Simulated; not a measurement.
**Quasiparticle gap of LaCuSeO (P4/nmm)**

Aim: the quasiparticle gap of LaCuSeO (P4/nmm), starting from HSE06.

Program: an electronic-structure code. Level of theory: HSE06, then G0W0 on it, plane waves, PAW. Results are calculated unless marked as measured.

**Experimental background.**

- Gap 2.82 eV: experimental gap quoted from literature; bulk crystal (quoted in “Optimizing accuracy and efficacy in data-driven materials discovery for the solar production of hydrogen”, 2021, arxiv:2102.01154).

Report form: the programs' logs are mostly left out.

In doubt: masses and optical values from hybrid runs of this build are listed as unsure (step 3), which bears on the screening that GW takes from such a start; one-shot GW on d or f shells is unsure (step 3), so the values of those runs are not to be relied on.

## (1) Set-up

It takes space group P4/nmm (No. 129, tetragonal). The conventional cell has a = 4.067 Å, b = 4.067 Å, c = 8.797 Å, α = 90.00°, β = 90.00°, γ = 90.00°. La has 4 O at 2.38 Å and 4 Se at 3.33 Å nearest. Nearest to Cu lie 4 Se at 2.52 Å. Nearest to Se lie 4 Cu at 2.52 Å and 4 La at 3.33 Å. Nearest to O lie 4 La at 2.38 Å. Farther neighbours and most contacts between anions are not listed.

The cell and positions come from the Crystallography Open Database and are kept as given unless a step says otherwise. Spin-orbit coupling is left out unless a step names it.

## (2) HSE06 levels on the mesh and at the corners of the zone

The screened hybrid is the usual rung above semilocal functionals: a quarter of exact exchange, cut off beyond a few ångström.

This step: DFT, HSE06, plane waves, PAW; PAW set soft_1.

Contents of input.yaml:

```yaml
crystal:
  lattice:
    - [4.06712, 0.0, 0.0]
    - [0.0, 4.06712, 0.0]
    - [0.0, 0.0, 8.7975]
  atoms:
    - { symbol: La, position: [0.5, 0.0, 0.1398] }
    - { symbol: La, position: [0.0, 0.5, 0.8602] }
    - { symbol: Cu, position: [0.5, 0.5, 0.5] }
    - { symbol: Cu, position: [0.0, 0.0, 0.5] }
    - { symbol: Se, position: [0.5, 0.0, 0.6698] }
    - { symbol: Se, position: [0.0, 0.5, 0.3302] }
    - { symbol: O, position: [0.5, 0.5, 0.0] }
    - { symbol: O, position: [0.0, 0.0, 0.0] }
kpoints:
  mp_grid: { grid: [4, 4, 2] }
  band_path:
    path:
      - [0.0, 0.0, 0.0]
      - [0.0, 0.5, 0.0]
      - [0.5, 0.5, 0.0]
      - [0.0, 0.0, 0.5]
      - [0.0, 0.5, 0.5]
      - [0.5, 0.5, 0.5]
    npoints: 1
hamiltonian:
  xc: hse06
  pseudopotentials: { kind: paw, paw: { folder: soft_1 } }
scf:
  occupations: { method: fixed }
  n_extra_bands: 6
output:
  eigenvalues: true
```

Started as:

```sh
dft run input.yaml --threads 2 --pin off --max-ram 92160MiB --backend cuda --events-out ev --progress --plain --runs-dir out --devices 1 --max-vram 13GiB
```

It took 57 s on 1 × NVIDIA H100 80GB HBM3 (shared by 6 runs) with 2 threads of AMD EPYC 7R13 (Zen 3), shared host; peak memory 1.4 GiB.

This step gave:

| Property | Result |
| --- | --- |
| gap | 2.735 eV |
| valence top at | Γ |
| conduction bottom at | Γ |
| least direct gap | 2.735 eV |
| exact-exchange fraction | 0.25 |

The gap is direct, at Γ.

## (3) G0W0 on the 4×4×2 mesh

G0W0 replaces the xc potential by the self-energy, built once from these orbitals. Only a window of levels is corrected, while the sums run over the empty bands that the input names. This step takes PAW set soft_1 files.

This step: G0W0 on HSE06, plane waves, PAW; PAW set soft_1.

input.yaml, the sections that differ from step 2:

```yaml
kpoints:
  mp_grid: { grid: [4, 4, 2] }
scf:
  occupations: { method: fixed }
gw:
  n_empty_bands: 434
  ecut_chi: 120
  qp_bands: [v2, c2]
  qp_kpoints: band_edges
  screening: { model: contour_deformation }
# crystal, hamiltonian: as in step 2
# output: removed
```

The job ended after 2.1 min (1 × NVIDIA H100 80GB HBM3 (shared by 6 runs) with 2 threads; peak memory 2.3 GiB).

Numbers from this step:

```yaml
bands_summed: 486
rpa_eps_infinity_on_this_mesh_eigenvalues: 5.148, 6.262, 6.262
plane_waves_in_the_screening_matrix: 427
q_points_in_the_mesh: 32
g0w0_gap_on_the_mesh: 2.703 eV
k_of_the_valence_top: 0, 0, 0
k_of_the_conduction_bottom: 0, 0, 0
starting_gap_on_the_mesh: 2.735 eV
z_at_the_valence_top: 0.7756
z_at_the_conduction_bottom: 0.8202
least_direct_g0w0_gap_on_the_computed_points: 2.703 eV
```

The gap on the mesh goes from 2.73 eV to 2.70 eV, a correction of −0.03 eV. Between the two edge states, bare exchange in place of the xc potential would open the gap by 7.55 eV, and correlation takes back 7.58 eV.

Limits: finite bands, cutoff and mesh; f levels unsure; d shell near the gap, gap tends to lie low; no spin-orbit coupling; coarse k mesh. v1 is the top filled band, c1 the lowest empty one. Levels before and after the correction, in eV, zero at the valence-band top of each column:

```
       conduction bottom  valence top
HSE06               2.73         0.00
 G0W0               2.70         0.00
```

```
         level  occupation  energy (eV)
HSE06  Γ v2-v1           2        0.000
HSE06     Γ c1           0        2.735
HSE06     Γ c2           0        2.777
 G0W0  Γ v2-v1           2        0.000
 G0W0     Γ c1           0        2.703
 G0W0     Γ c2           0        3.032
```

The parts of the quasiparticle energy at the two band edges (eV; QP = start + Σx + Σc − Vxc):

```
 run               edge  start      Σx     Σc     Vxc     Z     QP
G0W0        valence top  11.02  -29.00   3.54  -25.65  0.78  11.21
G0W0  conduction bottom  13.75   -8.62  -4.04  -12.83  0.82  13.92
```

For a hybrid start, Vxc holds its share of exact exchange.

## (4) Summary of results

| Quantity | Value |
| --- | --- |
| HSE06 gap | 2.73 eV, direct |
| G0W0 gap on the mesh | 2.70 eV, from k = Γ to k = Γ |
| GW settings | 4×4×2 mesh, 434 empty bands, screening to 120 eV, PAW set soft_1 files |
| known limits | not at the basis limit; f levels unsure; d shell near the gap, gap tends to lie low; no spin-orbit coupling; coarse k mesh |

**Reading.** The correction moves the gap on the mesh from 2.73 eV to 2.70 eV (−0.03 eV): the valence edge shifts by +0.20 eV and the conduction edge by +0.17 eV on the run's own scale. Z is 0.78 and 0.82 at the edges, as usual for well-defined quasiparticles. The GW step took 2.1 min, about 2.2 times the 57 s of the HSE06 step. Bands and cutoff are finite, so the gap is not at the basis limit. The miss can reach some tenths of an eV and take either sign; the mesh is an error of its own. Against experiment, by G0W0@HSE06: the gap of 2.70 eV lies −0.12 eV from the measured 2.82 eV (kind not stated, quoted 2021). The calculation has static nuclei and no excitons; a measured gap holds zero-point and thermal motion, which mostly lowers it. The 4×4×2 mesh is coarse for this cell (its supercell is 16 Å along the shortest edge). The RPA ε∞ on it, from the HSE06 start, is 5.15 and 6.26; such meshes misread the long-range screening, most where the gap is narrow. Empty 4f levels lie among the conduction bands. Their place in the start is unsure; it enters the screening, and the edge itself where they lie low. A d shell, filled or nearly so, lies near the gap. One-shot GW converges very slowly in bands there, not always from below, and on a semilocal start the gap tends to come out low; starts rich in exact exchange can overshoot instead. The many-body steps are scalar-relativistic: spin-orbit coupling is not in them.

[Paths, hosts, dates, memory and timing lines, banners, echoed tables and standing remarks are left out of the program output.]

[Logs are printed without paths, hosts, clocks, repeated set-up lines and the standing remarks that a program may print on its own settings, such as how far it seeks lower states.]

[Runs of the session that timed out or met a known fault of the program may be left out.]

[Cells called generated may have been cut or substituted from an entry of the Crystallography Open Database or the Materials Project.]

[Hosts, paths, dates, database ids (printed as entryN), source tags and the programs' standing remarks are cut or masked in the printed files.]
